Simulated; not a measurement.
# PbF2 (Pnma): the dielectric response by several routes

How strongly does PbF2 (Pnma) screen? Routes: perturbation theory and the RPA step of G0W0.

Main program and level: unnamed code; linear response on PBE, plane waves, PAW.

The database entry behind the starting cell differs from later determinations by our own check (about 0.2 % short), so it need not match the best structure at ambient conditions.

### Step 1. The starting structure

Symmetry: Pnma, No. 62, orthorhombic system. The conventional cell has a = 6.427 Å, b = 3.891 Å, c = 7.636 Å, α = 90.00°, β = 90.00°, γ = 90.00°. Nearest to Pb lie 5 F at 2.48 to 2.57 Å. F has 4 Pb at 2.48 to 2.51 Å nearest. Nearest to F lie 1 Pb at 2.57 Å. Farther neighbours and most contacts between anions are not listed.

Structure file:

```cif
data_structure
_symmetry_space_group_name_H-M 'P 1'
_symmetry_Int_Tables_number 1
_cell_length_a 6.4269
_cell_length_b 3.8910
_cell_length_c 7.6357
_cell_angle_alpha 90.000
_cell_angle_beta 90.000
_cell_angle_gamma 90.000
_cell_volume 190.95
loop_
_atom_site_label
_atom_site_type_symbol
_atom_site_fract_x
_atom_site_fract_y
_atom_site_fract_z
_atom_site_occupancy
Pb1 Pb 0.75600 0.75000 0.10300 1
Pb2 Pb 0.24400 0.25000 0.89700 1
Pb3 Pb 0.74400 0.25000 0.60300 1
Pb4 Pb 0.25600 0.75000 0.39700 1
F5 F 0.14200 0.75000 0.08500 1
F6 F 0.85800 0.25000 0.91500 1
F7 F 0.35800 0.25000 0.58500 1
F8 F 0.64200 0.75000 0.41500 1
F9 F 0.55100 0.75000 0.81400 1
F10 F 0.44900 0.25000 0.18600 1
F11 F 0.94900 0.25000 0.31400 1
F12 F 0.05100 0.75000 0.68600 1
```

The cell and positions come from the Crystallography Open Database and are kept as given unless a step says otherwise. Spin-orbit coupling is left out unless a step names it. The default PAW set here is soft_2. Its files were made with PBE.

### Step 2. Response to a homogeneous field

ε∞ sets how strongly the crystal screens. Perturbation theory gives it with local fields and without a sum over empty bands.

This step: dielectric response by perturbation theory, PBE, plane waves, PAW.

input.yaml

```yaml
crystal:
  lattice:
    - [6.42689, 0.0, 0.0]
    - [0.0, 3.89098, 0.0]
    - [0.0, 0.0, 7.63574]
  atoms:
    - { symbol: Pb, position: [0.756, 0.75, 0.103] }
    - { symbol: Pb, position: [0.244, 0.25, 0.897] }
    - { symbol: Pb, position: [0.744, 0.25, 0.603] }
    - { symbol: Pb, position: [0.256, 0.75, 0.397] }
    - { symbol: F, position: [0.142, 0.75, 0.085] }
    - { symbol: F, position: [0.858, 0.25, 0.915] }
    - { symbol: F, position: [0.358, 0.25, 0.585] }
    - { symbol: F, position: [0.642, 0.75, 0.415] }
    - { symbol: F, position: [0.551, 0.75, 0.814] }
    - { symbol: F, position: [0.449, 0.25, 0.186] }
    - { symbol: F, position: [0.949, 0.25, 0.314] }
    - { symbol: F, position: [0.051, 0.75, 0.686] }
kpoints:
  mp_grid: { grid: [4, 6, 4] }
hamiltonian:
  xc: pbe
scf:
  occupations: { method: fixed }
dielectric: {}
```

The run is started by

```sh
$ dft run input.yaml --threads 3 --pin off --max-ram 64512MiB --backend cuda --events-out ev --progress --plain --runs-dir out --devices 1 --max-vram 24GiB  # rebuilt from the run's record
```

Numbers of over 12 decimals in the logs are rounded to 6 here.

The program printed:

```text
GPUs: using 1 of 1 available (devices: 1).
Engine: dft, x86_64-unknown-linux-gnu
Pseudopotentials: kind: paw
Pseudopotential: Pb, paw, valence charge 14, recommended cutoff 420 eV (normal), Pb.paw
Pseudopotential: F, paw, valence charge 7, recommended cutoff 420 eV (normal), F.paw
Functional definition: PBE
  parameter kappa = 0.804
  parameter beta = 0.066725
  exchange = pbe_x(kappa = kappa, mu = beta*pi^2/3)
  correlation = pbe_c(beta = beta)
device memory: the entry about to start is reckoned to put 6.8 GiB on a device that reports 68.7 GiB free (of which the cap on the GPU budget leaves the run 24.0 GiB)
GPU FFT provider: cuFFT
GPU libraries: cuBLAS 13.8.2, cuFFT 12.4.0, cuSOLVER 12.3.4
Crystal: 12 atoms, lattice volume = 190.946 Å³
Basis set: ecut = 420 eV, 3749 PW (Γ), exchange–correlation on 96×60×108 points (8 copies of the dense FFT grid, shifted against one another)
Bands: 68, of which v1, the nominal top of the filled ones, is band 56 counted from 1 (55 counted from 0)
Symmetry: 8 space group operations
k-points: 52 of 96 (irreducible under 1 space group operation, time reversal used)
Non-local potential: Pb, projectors of the file, l = 0: 2, l = 1: 2, l = 2: 2, l = 3: 2
Non-local potential: F, projectors of the file, l = 0: 2, l = 1: 2, l = 2: 1
PAW form: soft (Blöchl's): semilocal exchange-correlation on the pseudo side does not see the compensation charge
PAW one-centre angular grid: Pb, 590 points (default); XC on 64 Gauss nodes
PAW one-centre angular grid: F, 110 points (default); XC on 64 Gauss nodes
Initial density: superposition of atomic densities (neutral atoms: chi_scale 0, normalization atom), corrected by the library's trained network
Initial wavefunctions: pseudopotential atomic-orbital guess
GPU buffer pool allocated for 77760 grid points (all kernels)
GPU transforms: local potential and band sums: pruned to the plane-wave sphere, on 45×27×54
Functional: x = pbe(κ = 0.804, μ = 0.219515), c = pbe(β = 0.066725)
SCF iter   1: F=—  HF=-54098.146743 eV  |F-HF|=—  |Δ(HF+E_count)|=         —  Δρ=1.04e-3  dr2=9.46e-4  ethr=1.77e-3  ⟨swp⟩=4.9  Hψ=11453  notcnv=0  defer=495
preconditioner: auto → Resta (q_TF=auto, 2.496 Å⁻¹)  ε∞=4.1  [insulator: Δε(μ)=4.224 eV  Ē_g=16.026 eV  n_scr=44 (ndim 8)  ℏωp=28.4 eV  f_vac=0.024  ε∞_Penn≈4.1]
SCF iter   2: F=—  HF=-54098.150275 eV  |F-HF|=—  |Δ(HF+E_count)|=   3.53e-3  Δρ=6.13e-4  dr2=3.14e-4  ethr=8.45e-7  ⟨swp⟩=2.5  Hψ=7332  notcnv=0  defer=514
SCF iter   3: F=—  HF=-54098.150912 eV  |F-HF|=—  |Δ(HF+E_count)|=   6.37e-4  Δρ=2.77e-4  dr2=7.37e-5  ethr=2.80e-7  ⟨swp⟩=2.0  Hψ=6037  notcnv=0  defer=514
SCF iter   4: F=—  HF=-54098.150724 eV  |F-HF|=—  |Δ(HF+E_count)|=   1.89e-4  Δρ=7.56e-5  dr2=8.88e-6  ethr=6.58e-8  ⟨swp⟩=2.0  Hψ=4576  notcnv=0  defer=486
SCF iter   5: F=—  HF=-54098.151248 eV  |F-HF|=—  |Δ(HF+E_count)|=   5.24e-4  Δρ=1.88e-5  dr2=6.70e-7  ethr=7.93e-9  ⟨swp⟩=2.0  Hψ=4576  notcnv=0  defer=469
SCF iter   6: F=—  HF=-54098.151248 eV  |F-HF|=—  |Δ(HF+E_count)|=   5.47e-7  Δρ=2.38e-5  dr2=6.90e-7  ethr=5.98e-10  ⟨swp⟩=2.3  Hψ=5998  notcnv=0  defer=469
SCF iter   7: F=—  HF=-54098.151248 eV  |F-HF|=—  |Δ(HF+E_count)|=   1.40e-7  Δρ=2.70e-6  dr2=1.35e-8  ethr=5.98e-10  ⟨swp⟩=2.0  Hψ=5840  notcnv=0  defer=470
SCF iter   8: F=—  HF=-54098.151248 eV  |F-HF|=—  |Δ(HF+E_count)|=   9.64e-9  Δρ=7.60e-7  dr2=9.81e-10  ethr=1.21e-11  ⟨swp⟩=2.2  Hψ=5798  notcnv=0  defer=470
SCF iter   9: F=-54098.151248 eV  HF=-54098.151248 eV  |F-HF|=1.46e-11  |Δ(HF+E_count)|=  3.20e-10  Δρ=2.10e-7  dr2=9.51e-11  ethr=1.00e-12  ⟨swp⟩=9.2  Hψ=18045  notcnv=0
SCF 1 converged in 9 iterations: F = -54098.151248 eV  dr2 = 9.51e-11
  greatest PAW one-centre occupation: 0.983 electrons in one spin orbital (limit 2), on the Pb atom at site 1 (counted from 0), in its partial waves of l = 2
the response reads at least the filled bands of the reference SCF and the lowest empty band at each k-point, and that SCF's band table does not vouch for those bands. The notice of the band table in this run's record says why
device memory: the entry about to start is reckoned to put 0.1 GiB (of the 0.3 GiB reckoned in all, the device holds 0.2 GiB already) on a device that reports 66.9 GiB free (of which the cap on the GPU budget leaves the run 23.8 GiB)
device memory: the entry about to start is reckoned to put 3.3 GiB (of the 3.5 GiB reckoned in all, the device holds 0.2 GiB already) on a device that reports 66.9 GiB free (of which the cap on the GPU budget leaves the run 23.8 GiB)
DFPT response loops at Γ: preconditioner auto → Resta (q_TF=auto, 2.496 Å⁻¹)  ε∞=3.8 (no band partly filled); β = 1.00, the filter's whole step (`scf.mixing.beta` (0.50) is not read by the response loops at its default; to damp them type it under 1.00, their step now; it binds the ground state too); Broyden in place of MSR1
── the response to a field inside a basis, on 4×6×4 k-points: an SCF that follows is theirs, and a resumed run solves both again ──
device memory: the entry about to start is reckoned to put 0.5 GiB on a device that reports 68.4 GiB free (of which the cap on the GPU budget leaves the run 23.8 GiB)
GPU FFT provider: cuFFT
GPU libraries: cuBLAS 13.8.2, cuFFT 12.4.0, cuSOLVER 12.3.4
Bands: 57, of which v1, the nominal top of the filled ones, is band 56 counted from 1 (55 counted from 0)
k-points: 12 of 96
Initial density: handed on by an earlier stage of this run
Initial wavefunctions: pseudopotential atomic-orbital guess (no wavefunctions were taken with the density)
GPU buffer pool allocated for 77760 grid points (all kernels)
GPU transforms: band sums: pruned to the plane-wave sphere, on 45×27×54
Eigensolver: Dense (12 Hₖ)
SCF iter   1: F=—  HF=-54097.938604 eV  |F-HF|=—  |Δ(HF+E_count)|=         —  Δρ=7.17e-4  dr2=2.89e-4  ethr=1.00e-1
preconditioner: auto → Resta (q_TF=auto, 2.496 Å⁻¹)  ε∞=5.0  [insulator: Δε(μ)=4.496 eV  Ē_g=14.168 eV  n_scr=44 (ndim 8)  ℏωp=28.4 eV  f_vac=0.024  ε∞_Penn≈5.0]
SCF iter   2: F=—  HF=-54097.938733 eV  |F-HF|=—  |Δ(HF+E_count)|=   1.29e-4  Δρ=2.93e-4  dr2=6.27e-5  ethr=2.58e-7
SCF iter   3: F=—  HF=-54097.938784 eV  |F-HF|=—  |Δ(HF+E_count)|=   5.13e-5  Δρ=1.61e-4  dr2=1.66e-5  ethr=5.60e-8
SCF iter   4: F=—  HF=-54097.938806 eV  |F-HF|=—  |Δ(HF+E_count)|=   2.19e-5  Δρ=2.70e-5  dr2=9.62e-7  ethr=1.49e-8
SCF iter   5: F=—  HF=-54097.938807 eV  |F-HF|=—  |Δ(HF+E_count)|=   3.45e-7  Δρ=1.40e-5  dr2=2.33e-7  ethr=8.59e-10
SCF iter   6: F=-54097.938807 eV  HF=-54097.938807 eV  |F-HF|=3.42e-8  |Δ(HF+E_count)|=   2.53e-8  Δρ=3.23e-6  dr2=1.27e-8  ethr=2.08e-10
SCF 1 converged in 6 iterations: F = -54097.938807 eV  dr2 = 1.27e-8
  greatest PAW one-centre occupation: 0.983 electrons in one spin orbital (limit 2), on the Pb atom at site 2 (counted from 0), in its partial waves of l = 2
device memory: the entry about to start is reckoned to put 0.1 GiB (of the 0.1 GiB reckoned in all, the device holds 0.1 GiB already) on a device that reports 67.8 GiB free (of which the cap on the GPU budget leaves the run 23.7 GiB)
device memory: the entry about to start is reckoned to put 2.7 GiB on a device that reports 67.6 GiB free (of which the cap on the GPU budget leaves the run 23.6 GiB)
DFPT response loops at Γ: preconditioner auto → Resta (q_TF=auto, 2.496 Å⁻¹)  ε∞=3.7 (no band partly filled); β = 1.00, the filter's whole step (`scf.mixing.beta` (0.50) is not read by the response loops at its default; to damp them type it under 1.00, their step now; it binds the ground state too); Broyden in place of MSR1
SCF converged after 9 iterations
Free energy (F): -54098.151248 eV
Harris-Foulkes:  -54098.151248 eV  (|F-HF|=1.46e-11)
Internal energy: -54098.151248 eV  (E = F + TS)
E sigma→0 (E₀):  -54098.151248 eV
Fermi energy:    6.109792 eV
--- Per-component energies (eV) ---
  E_band       = -384.112508
  E_kinetic    = 2792.597976
  E_local      = -8182.784126  (includes V_loc(G=0)·N_el)
  E_nonlocal   = 1987.893814
  E_hartree    = 3102.808479
  E_xc         = -1526.580038
  E_vxc        = -1352.728753  (∫ρ·V_xc dr)
  E_paw        = -43207.202103  (= ΣΔE_a)
  E_vpaw       = -1834.724577  (= ΣTr[D̂ρ^β])
  E_aug_tail   = 0.016555  (compensation charges beyond the density's cutoff)
  E_ewald      = -9064.901806
  E_smearing   = -0.000000  (= −TS)
  E_closure    = -0.000000  (closes the sum)
  Σ components = -54098.151248   (vs F -54098.151248, Δ=0.00e0)
--- Band table (eV; the first three rows and the last of 52) ---
  k-point 0: bands = [... 52 lower, 4.6721, 5.6380, 5.7998, 6.1098, 10.4248, 11.1861, 12.0947, 12.1099, ... 8 higher]
  k-point 1: bands = [... 52 lower, 4.7211, 5.5661, 5.8341, 5.9835, 10.6050, 11.5069, 11.6741, 12.1897, ... 8 higher]
  k-point 2: bands = [... 52 lower, 5.1440, 5.1440, 5.8903, 5.8903, 11.0718, 11.0718, 12.2902, 12.2902, ... 8 higher]
  k-point 51: bands = [... 52 lower, 5.6327, 5.6327, 5.6327, 5.6327, 10.7036, 10.7036, 10.7036, 10.7036, ... 8 higher]
--- Dielectric response (ions clamped): 3 representative field directions + reference, inside a basis on a mesh of 96 k-points (Σ response iterations 15) ---
  ε∞ (high-frequency dielectric tensor):
        3.703262    -0.000000     0.000000
       -0.000000     3.742541     0.000000
        0.000000     0.000000     3.782606
  Born effective charges Z* (e; rows j = field, columns β = displacement):
    site 0:
         3.16774   -0.00000   -0.11754
        -0.00000    3.17872    0.00000
        -0.12298    0.00000    3.55842
    site 1:
         3.16774   -0.00000   -0.11754
        -0.00000    3.17872    0.00000
        -0.12298    0.00000    3.55842
    site 2:
         3.16774    0.00000    0.11754
         0.00000    3.17872    0.00000
         0.12298    0.00000    3.55842
    site 3:
         3.16774    0.00000    0.11754
         0.00000    3.17872    0.00000
         0.12298    0.00000    3.55842
    site 4:
        -1.58713    0.00000    0.08841
         0.00000   -1.53463   -0.00000
         0.10369   -0.00000   -1.83621
    site 5:
        -1.58713    0.00000    0.08841
         0.00000   -1.53463   -0.00000
         0.10369   -0.00000   -1.83621
    site 6:
        -1.58713   -0.00000   -0.08841
        -0.00000   -1.53463   -0.00000
        -0.10369   -0.00000   -1.83621
    site 7:
        -1.58713   -0.00000   -0.08841
        -0.00000   -1.53463   -0.00000
        -0.10369   -0.00000   -1.83621
    site 8:
        -1.58062    0.00000    0.02980
         0.00000   -1.64408   -0.00000
         0.03685   -0.00000   -1.72221
    site 9:
        -1.58062    0.00000    0.02980
         0.00000   -1.64408   -0.00000
         0.03685   -0.00000   -1.72221
    site 10:
        -1.58062    0.00000   -0.02980
        -0.00000   -1.64408   -0.00000
        -0.03685   -0.00000   -1.72221
    site 11:
        -1.58062    0.00000   -0.02980
        -0.00000   -1.64408   -0.00000
        -0.03685   -0.00000   -1.72221
  Z* charge neutrality: 9.169e-3 e pre-enforcement
  solved inside a basis spanned on kpoints, on 4×6×4 k-points, its susceptibility summed on 6×10×4: ε∞ is read to err by 1.1e-2, Z* by 1.7e-2 e (field_mesh: kpoints solves on kpoints); Z* is corrected for what the basis lacks
```

The job ended after 36 s (1 × NVIDIA H100 80GB HBM3 (shared by 3 runs) with 3 threads of AMD EPYC 7R13 (Zen 3), shared host; peak memory 3.9 GiB; 68 s of CPU time).

The column dr2 measures how far the density is from self-consistency, as an energy; F and HF (Harris–Foulkes) agree once it is small.

Numbers from this step:

| Item | Value |
| --- | --- |
| stated error of ε∞ | 0.011 |

One over ε∞ averages 0.27, near the quarter of exact exchange in PBE0.

High-frequency dielectric tensor:

```
3.70 0.00 0.00
0.00 3.74 0.00
0.00 0.00 3.78
```

Born effective charge (e), principal values of the symmetric part by kind of site:

```
atom  atoms with these values    low  middle   high   mean
 Pb1                        4   3.13    3.18   3.59   3.30
  F5                        4  -1.87   -1.55  -1.53  -1.65
  F9                        4  -1.73   -1.64  -1.57  -1.65
```

In full for F5:

```
-1.59  0.00  0.09
 0.00 -1.53  0.00
 0.10  0.00 -1.84
```

### Step 3. RPA screening from the G0W0 run

G0W0 replaces the xc potential by the self-energy, built once from these orbitals. Only a window of levels is corrected, while the sums run over the empty bands that the input names.

This step: G0W0 on PBE, plane waves, PAW.

Edit input.yaml of step 2 so:

```diff
@@ -19,3 +19,3 @@
 kpoints:
-  mp_grid: { grid: [4, 6, 4] }
+  mp_grid: { grid: [2, 4, 2] }
 hamiltonian:
@@ -24,2 +24,7 @@
   occupations: { method: fixed }
-dielectric: {}
+gw:
+  n_empty_bands: 796
+  ecut_chi: 150.0
+  qp_bands: [v4, c4]
+  qp_kpoints: band_edges
+  screening: { model: contour_deformation }
```

The program printed:

```text
GPUs: using 1 of 1 available (devices: 1).
[...]
GPU FFT provider: cuFFT
GPU libraries: cuBLAS 13.8.2, cuFFT 12.4.0, cuSOLVER 12.3.4
Crystal: 12 atoms, lattice volume = 190.946 Å³
Basis set: ecut = 420 eV, 3749 PW (Γ)
Bands: 68, of which v1, the nominal top of the filled ones, is band 56 counted from 1 (55 counted from 0)
[... 1 set-up line as in the run before ...]
[...]
k-points: 12 of 16
[...]
0    60     12.1099   -11.1365    -3.4425   -15.4046  0.8182    12.9425    12.9355  root
[...]
11    57     10.7036   -11.1269    -3.1064   -14.9652  0.8197    11.4403    11.4355  root
    11    58     10.7036   -11.1269    -3.1064   -14.9652  0.8197    11.4403    11.4355  root
    11    59     10.7036   -11.1269    -3.1064   -14.9652  0.8197    11.4403    11.4355  root
    11    60     10.7036   -11.1269    -3.1064   -14.9652  0.8197    11.4403    11.4355  root
[key lines of the parts left out:]
SCF converged after 7 iterations
Free energy (F): -54098.151069 eV
Fermi energy:    6.109558 eV
```

It took 29 s on 1 × NVIDIA H100 80GB HBM3 (shared by 3 runs) with 3 threads; peak memory 2.9 GiB; 49 s of CPU time.

Numbers from this step:

```yaml
bands_summed: 852
rpa_eps_infinity_on_this_mesh_eigenvalues: 3.522, 3.578, 3.604
plane_waves_in_the_screening_matrix: 789
g0w0_gap_on_the_mesh: 5.937 eV
k_of_the_valence_top: 0, 0, 0
k_of_the_conduction_bottom: 0, -0.5, -0.5
starting_gap_on_the_mesh: 4.228 eV
least_direct_g0w0_gap_on_the_computed_points: 6.057 eV
```

The gap on the mesh goes from 4.23 eV to 5.94 eV, a correction of +1.71 eV. Between the two edge states, bare exchange in place of the xc potential would open the gap by 8.88 eV, and correlation takes back 7.17 eV.

Mean over the mesh in bins of 0.25 1/Å. Static inverse dielectric function, diagonal against length of q+G:

```
length of q+G (Å⁻¹)  static inverse dielectric function, diagonal
               0.49                                         0.326
               0.72                                         0.371
               1.00                                         0.436
               1.28                                         0.504
               1.53                                         0.563
               1.74                                         0.610
               2.01                                         0.665
               2.26                                         0.711
               2.52                                         0.756
               2.76                                         0.791
               3.00                                         0.823
               3.26                                         0.851
               3.51                                         0.872
               3.76                                         0.890
               4.01                                         0.905
               4.25                                         0.917
               4.50                                         0.928
               4.75                                         0.938
               5.01                                         0.947
               5.26                                         0.955
               5.50                                         0.961
               5.75                                         0.967
               6.00                                         0.973
               6.20                                         0.976
```

### Step 4. The values together

Times are wall times on 1 × NVIDIA H100 80GB HBM3 (shared by 3 runs) with 3 threads of AMD EPYC 7R13 (Zen 3), shared host, good to a factor of about two.

```
                                          method                           mesh  ε∞, low  middle  high  mean  time
perturbation theory (local fields and xc kernel)  4×6×4 (response on 96 points)     3.70    3.74  3.78  3.74  36 s
           RPA with local fields, on the GW mesh                          2×4×2     3.52    3.58  3.60  3.57  29 s
```

### Step 5. Summary of results

* perturbation theory (local fields and xc kernel): 3.70, 3.74, 3.78
* RPA with local fields, on the GW mesh: 3.52, 3.58, 3.60

Mean Born effective charge: Pb1 3.30, F5 -1.65, F9 -1.65 e. The RPA values on the 2×4×2 mesh average 0.95 times those of perturbation theory (means 3.57 and 3.74). Without the xc kernel RPA should lie a little lower, as the mean does. Ions are clamped, so the lattice part of the static constant is not in these numbers.

[Paths, hosts, dates, memory and timing lines, banners, echoed tables and standing remarks are left out of the program output.]

[Logs are printed without paths, hosts, clocks, repeated set-up lines and the standing remarks that a program may print on its own settings, such as how far it seeks lower states.]

[Runs of the session that timed out or met a known fault of the program may be left out.]

[Cells called generated may have been cut or substituted from an entry of the Crystallography Open Database or the Materials Project.]

[Hosts, paths, dates, database ids (printed as entryN), source tags and the programs' standing remarks are cut or masked in the printed files.]
